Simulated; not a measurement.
# Charge state 0 of F_i (8-fold void) in LiF (Fm-3m), part 2 of 3

One charge state (0) of a self-interstitial in LiF (Fm-3m), run in a cell of 54 host atoms with 1 F put in.

Plane-wave PAW DFT, PBEsol; relaxation and single points of a defect supercell.

So far: The starting structure; Relaxation, PBEsol.

**3. Single point**

Level of this step: plane-wave PAW DFT, PBEsol; single point of a neutral defect supercell on the structure relaxed with PBEsol; PAW set soft_1.

Defect states can disperse in a cell of this size, so the energy is taken again at a 2×2×2 shifted mesh, on the relaxed structure. This run also reports how far each state near the gap is spread, and the spin density at the nuclei.

The sampling is now a 2×2×2 shifted mesh.

Contents of q0_M1.point/input.yaml:

```yaml
crystal:
  checkpoint: "../q0_M1.relax.run"
  host: checkpoint
basis:
  ecutwfc: 420
  xc_grid: 2
hamiltonian:
  xc: pbesol
  pseudopotentials: { kind: paw, paw: { folder: soft_1 }, xc_functional: pbe }
kpoints:
  mp_grid: { grid: [2, 2, 2], shift: [0.5, 0.5, 0.5] }
magnetization:
  spin_polarized: true
  initial_magnetization: 1
  spin_locking: { lock_magnetization: hard }
scf:
  occupations: { method: fermi_dirac, width: 0.01 }
  max_iter: 80
output:
  forces: true
  eigenvalues: true
  charged_corrections:
    epsilon: 2.09
    static_epsilon: 9.46
    defect_position: [0.083333, 0.75, 0.75]
  eigenstates: { localisation: true }
  populations: true
  efg: {}
  band_densities: [{ bands: [v1, v1] }, { bands: [c1, c1] }]
  write_density: true
  write_potential: true
  volumetric_format: npy
checkpoint:
  read: "../q0_M1.relax.run"
  write: "../q0_M1.point.run"
  compress: false
  write_wavefunctions: false
  write_every: 100000
```

Started as:

```bash
> dft run input.yaml --threads 4 --pin off --max-ram 7536MiB --backend cpu --events-out ev --progress --plain --runs-dir out
```

Numbers of over 12 decimals in the logs are rounded to 6 here.

The log of the run:

```text
[...]
crystal.checkpoint: the structure is that of <dir>, a `relax` run, at its step 10: its result, under pbesol at a charge of 0 e; 55 atoms read, 0 with a starting moment; crystal.structure_sha256 for this input is
[...]
Crystal: 55 atoms, lattice volume = 434.138 Å³
Basis set: ecut = 420 eV, 8441 PW (Γ), exchange–correlation on 120×120×120 points (8 copies of the dense FFT grid, shifted against one another)
Bands: 194, of which v1, the nominal top of the filled ones, is band 139 counted from 1 (138 counted from 0)
Symmetry: 1 space group operations
[...]
k-points: 4 of 8 (time reversal used)
[...]
Stability of the state it starts from, as read at its close in the collinear treatment: not read negative (Ritz values of 1 − χ₀K, real part plus size of imaginary part, from 0.96 to 1.0, by its mixing steps under no symmetry); [...]
Starting moments: Σ|m| = 1 μB on 55 of 55 sites; this step starts from the density that it was given
[...]
iter 1 solved again at ethr=2.67e-5 eV; its pass at ethr=3.10e-3 eV (dr2=7.41e-2 eV) is discarded
[...]
SCF iter   9: F=-27972.721567 eV  HF=-27972.721567 eV  |F-HF|=2.19e-9  |Δ(HF+E_count)|=   4.83e-8  Δρ=9.18e-7 (↑9.18e-7 ↓9.12e-7)  dr2=7.82e-9  dr2_m=3.88e-10  M=1.000 μB ∫|m|=1.094 μB  ethr=3.06e-11  ⟨swp⟩=5.8  Hψ=6060  notcnv=0
SCF 1 converged in 9 iterations: F = -27972.721567 eV  dr2 = 7.82e-9
[...]
SCF converged after 9 iterations
[...]
Magnetization: 1.0000 μB (139.0000 up, 138.0000 down)
Absolute magnetization: 1.0958 μB (∫|ρ↑−ρ↓|, with the PAW one-centre terms)
[...]
Per-site moments (μB) at R_I (Å): [(2.9241098682342896e-6, 0.803677), (0.000761969, 0.804048), (2.91174921565964e-6, 0.804048), [... 52 left out ...]
Free energy (F): -27972.721567 eV
[...]
Internal energy: -27972.721567 eV  (E = F + TS)
E sigma→0 (E₀):  -27972.721567 eV
Fermi energy:    2.762115 (↑ 6.518786, ↓ 2.573847) eV
[...]
--- Forces (eV/Å), atoms counted from 1 ---
  atom   1  Li     0.00262298     0.00788434     0.00843788
  atom   2  F      0.00392979     0.01194221    -0.01785789
  [... 2 atoms left out ...]
  atom   5  Li    -0.00934698     0.01405077     0.05912068
  [... 6 atoms left out ...]
  atom  12  F      0.12872826    -0.12928217     0.00022628
  atom  13  Li    -0.04454115     0.04765638    -0.00048108
  [... 2 atoms left out ...]
  atom  16  F      0.01392925    -0.00792894    -0.00465872
  atom  17  Li    -0.04683572     0.04385757     0.00411436
  atom  18  F      0.00729541    -0.02228655    -0.00842959
  [... 16 atoms left out ...]
  atom  35  Li    -0.01167952     0.01350512    -0.05380414
  [... 13 atoms left out ...]
  atom  49  Li    -0.01354664     0.00816277    -0.06107059
  [... 4 atoms left out ...]
  atom  54  F     -0.20744075     0.20834469     0.00128378
  atom  55  F      0.35444392    -0.35331635    -0.00053765
  max |Σ_I F_I| component: 2.02e-6 eV/Å
--- PAW observables at the nuclei: V_zz in 10²¹ V/m², potentials from the cell's mean, atoms counted from 1 ---
  [... 8 lines on atoms farther from the defect left out ...]
  atom   5  Li V_zz =    -0.036971   η = 0.7685   by run symmetry: allowed
            electrostatic potential = -166.455855 V   contact ρ = 92.932788 e/Å³   contact ρ_s (e/Å³): all electrons -0.006379, valence -0.006356
  [... 12 lines on atoms farther from the defect left out ...]
  atom  12  F  V_zz =    -0.735315   η = 0.0012   by run symmetry: allowed
[...]
atom  13  Li V_zz =    -0.089421   η = 0.6756   by run symmetry: allowed
[...]
atom  16  F  V_zz =    -1.008809   η = 0.2109   by run symmetry: allowed
[...]
atom  17  Li V_zz =    -0.089529   η = 0.6749   by run symmetry: allowed
[...]
atom  18  F  V_zz =    -1.007484   η = 0.2196   by run symmetry: allowed
[...]
atom  35  Li V_zz =    +0.017590   η = 0.6394   by run symmetry: allowed
[...]
atom  49  Li V_zz =    -0.036881   η = 0.7722   by run symmetry: allowed
[...]
atom  54  F  V_zz =   +18.179947   η = 0.1121   by run symmetry: allowed
[...]
atom  55  F  V_zz =   +13.697494   η = 0.0660   by run symmetry: allowed
[...]
--- Band table (eV; the first three rows and the last of 8) ---
[...]
[... further k-points left out ...]
--- Löwdin populations: 55 sites ---
  site symbol       q [e]    m [muB]
     0     Li      2.2210    -0.0000
     1      F      7.7201     0.0009
  [... 2 atoms left out ...]
     4     Li      2.2188    -0.0015
  [... 6 atoms left out ...]
    11      F      7.6553     0.0992
    12     Li      2.2195    -0.0010
  [... 2 atoms left out ...]
    15      F      7.7202     0.0004
    16     Li      2.2195    -0.0010
    17      F      7.7202     0.0004
  [... 16 atoms left out ...]
    34     Li      2.2205    -0.0004
  [... 13 atoms left out ...]
    48     Li      2.2188    -0.0016
  [... 4 atoms left out ...]
    53      F      7.4327     0.4082
    54      F      7.4866     0.3388
  spilling = 0.005754 (of n_electrons = 277.000000)
--- Band densities, each state counted as filled ---
  window                                       electrons  max residual (eV)  cut levels
  bands: [v1, v1]                    1.000000 + 1.000000             1.1e-4           0
  bands: [c1, c1]                    1.000000 + 1.000000             7.9e-5           0
```

The job ended after 65 s (4 threads of AMD EPYC 7R13 (Zen 3), shared host; peak memory 2 GiB; 3.9 min of CPU time).

Under PBEsol at a 2×2×2 shifted mesh the largest force component on this structure is 0.35 eV/Å, so it isn't at rest in these settings.

States next to the filling edge at the first k-point, on the run's own zero (eigenstates.tsv). The participation number counts the atoms that a state is spread over, of 55; bands count from 0.

```
spin  band  energy (eV)  occupation  participation  largest share on  share
down   132        1.063        1.00           20.8               F18   0.07
down   133        1.084        1.00           25.7               F30   0.08
down   134        1.095        1.00           20.4               F30   0.09
down   135        1.143        1.00           21.8               F12   0.07
down   136        1.214        1.00           16.4               F16   0.10
down   137        1.329        1.00            7.3               F54   0.28
down   138        3.560        0.00            3.9               F54   0.33
down   139       10.562        0.00           52.6              Li39   0.03
down   140       11.549        0.00           50.8              Li39   0.03
down   141       11.955        0.00           49.8               F32   0.03
down   142       11.992        0.00           48.5              Li49   0.03
  up   133        1.064        1.00           27.8               F30   0.05
  up   134        1.079        1.00           14.5                F2   0.09
  up   135        1.102        1.00           23.0               F30   0.08
  up   136        1.176        1.00           21.8               F16   0.08
  up   137        1.197        1.00           13.1               F54   0.16
  up   138        2.473        1.00            4.2               F12   0.26
  up   139       10.558        0.00           52.7              Li39   0.03
  up   140       11.546        0.00           50.9              Li39   0.03
  up   141       11.954        0.00           49.5               F32   0.03
  up   142       11.987        0.00           49.1               F28   0.03
  up   143       12.040        0.00           49.7               F52   0.03
```

Under PBEsol at the first k-point of a 2×2×2 shifted mesh, the highest filled state is spin up, spread over 4 of 55 atoms, and the lowest empty one, 1.09 eV above it, is spin down, spread over 4 of 55 atoms.

Löwdin populations of the atoms near the centre, and their excess over far atoms of the same element, which can also hold differences between inequivalent host sites (the log counts sites from 0):

```
atom  distance from the centre (Å)  electrons  excess
 F55                          1.14      7.487  -0.225
 Li5                          1.65      2.219  -0.001
Li35                          1.76      2.221   0.001
 F16                          1.78      7.720   0.009
 F18                          1.79      7.720   0.009
 F12                          1.88      7.655  -0.056
Li17                          1.90      2.220  -0.001
Li13                          1.91      2.220  -0.001
```

The largest moments in the atoms' spheres: F54 0.38, F55 0.32, F24 0.16, F12 0.10, Li49 0.00, Li5 0.00 μB.

Contact couplings A = (2/3) μ0 ge μB gN μN ρs / (2S h), for each element's most abundant magnetic isotope:

```
atom  isotope  distance from the centre (Å)  contact spin density (e/Å³)  A (MHz)
 F55      19F                          1.14                        0.327    204.2
 F24      19F                          4.06                        0.310    193.3
 F12      19F                          1.88                        0.211    131.5
 F54      19F                          2.69                        0.179    111.5
 F32      19F                          4.33                     -0.00941     -5.9
 F40      19F                          3.34                     -0.00938     -5.8
 F36      19F                          4.34                     -0.00934     -5.8
 F42      19F                          3.34                     -0.00931     -5.8
 F44      19F                          3.34                     -0.00620     -3.9
 F16      19F                          1.78                     -0.00619     -3.9
```

Spin density in the ac plane at fractional y = 0.750, through the centre, with atoms of F within 0.45 Å of it.

Ten even steps from '_' (-0.03 × 1e-1 e/Å³) to '@' (7.16 × 1e-1 e/Å³), each cell a mean:
```
________________________________________________
________________________________________________
________________________________________..==..__
________________________________________..@@@@..
__________________________________________::++::
________________________________________________
________________________________________________
________________________________________________
________________________________________________
________________________________________________
________________________________________________
________________________________________________
________________________________________________
________________________________________________
________________________________________________
________________________________________________
________________________________________________
________________________________________________
________________________________________________
________________________________________________
________________________________________________
________________________________________________
________________________________________________
________________________________________________
```
Columns run along a (8.5 Å), rows up along c (8.5 Å). Atoms in or near the plane, at fractional coordinates: F at (0.93, 0.83).

Valence density in the ac plane at fractional y = 0.750, through the centre, with atoms of F within 0.45 Å of it. It is the smooth field of the valence electrons, not physical close to the nuclei.

Ten steps, logarithmic in the rise over the least value, from '_' (0 e/Å³) to '@' (11 e/Å³), each cell a mean:
```
....::::::....::::....::::....--==..__..::::....
....::==++==::......::====--....::....::==++==::
::..::==****==::__..--++**++--..____..::++##%%++
==::..--****++--..__::==****==::______::++%%@@%%
**--..::==++==--..__..::==++==::..____..--##@@@@
++--..__..::::::..____..::----::..______..==**##
--::..____......__________......__________..--==
......______....______..____....____________....
......::::....::......::::....::......::::..__..
....::====--........::====--::......::====--::..
__..::++**++--..__..::++**++--..__..::++**++--..
____::==****++::____..==****++::____..==****++::
..____::==++++--..____::==++==::..____::==++==--
..______::----::..______..----::..______::----::
__________......__________......__________......
______..____..::..__......__....______..____....
......::::....::::..::--::::..::....::::::....::
....::====--::..::..--==++==::......::==++==::..
__..::==**++--..__..::++****--..__..::++****==..
____..==****++::..__..--++**==::____..==****++::
..____::==++==--..____::--====::..____::==++==--
..______..----::..______..::::::________..::--::
__________......____________....__________......
..__....____..::..__________..::..____________..
```
Columns run along a (8.5 Å), rows up along c (8.5 Å). Atoms in or near the plane, at fractional coordinates: F at (0.93, 0.83).

Electrostatic potential energy in the ac plane at fractional y = 0.750, through the centre, with atoms of F within 0.45 Å of it. With pseudopotentials it is smooth inside the atoms' cores, unlike the true potential.

Values in eV, 13 rows by 16 columns, each cell a mean:
```
  1   5   5   5   0  -6   2   6   6   3  -9  -5   5   6   3   2
  5   7  -3 -15   3   5   5   1 -12   1   4   2   5  -3 -18 -12
 -5   8   7  -1   4   8   8   7  -1   0   7   7   7   5 -13 -19
  4   8   8   6   3   5   8   8   7   4   4   7   8   8   5  -1
  3   7   8   6  -2  -4   5   7   7   2  -4   3   7   7   5   0
  1   5  -1  -5   4   2   5   2  -8   3   3   4   5  -7  -2   3
  6   7   3 -12   1   7   7   6  -6  -3   7   7   7  -3 -10   5
  7   8   8   6   5   7   8   8   7   5   6   8   8   7   5   5
  1   7   8   6  -2  -3   5   8   7   1  -2   4   8   7   3  -4
 -1   5   3   2   3  -4   2   3  -2   4   0   2   5  -2   2   1
  6   7   0 -14   2   6   6   4 -11  -3   7   7   7  -7 -12   5
  7   8   8   4   5   7   8   8   6   5   7   8   8   7   3   5
  3   7   8   6   0   1   6   8   7   2  -2   4   7   8   5   0
```
Columns run along a (8.5 Å; values clipped at the 3rd and 97th percentile), rows up along c (8.5 Å). Atoms in or near the plane, at fractional coordinates: F at (0.93, 0.83).

(Part 2 of 3 ends here.)

[Logs are printed without paths, hosts, clocks, repeated set-up lines and the standing remarks that a program may print on its own settings, such as how far it seeks lower states.]

[Hosts, paths, dates, database ids (printed as entryN), source tags and the programs' standing remarks are cut or masked in the printed files.]

[A defect's name tells the site on which it was built; relaxed atoms can leave that site.]

[For some hosts the program warned that the k-mesh of the response run may be too coarse for force constants and the static dielectric constant; such warnings are not shown here.]
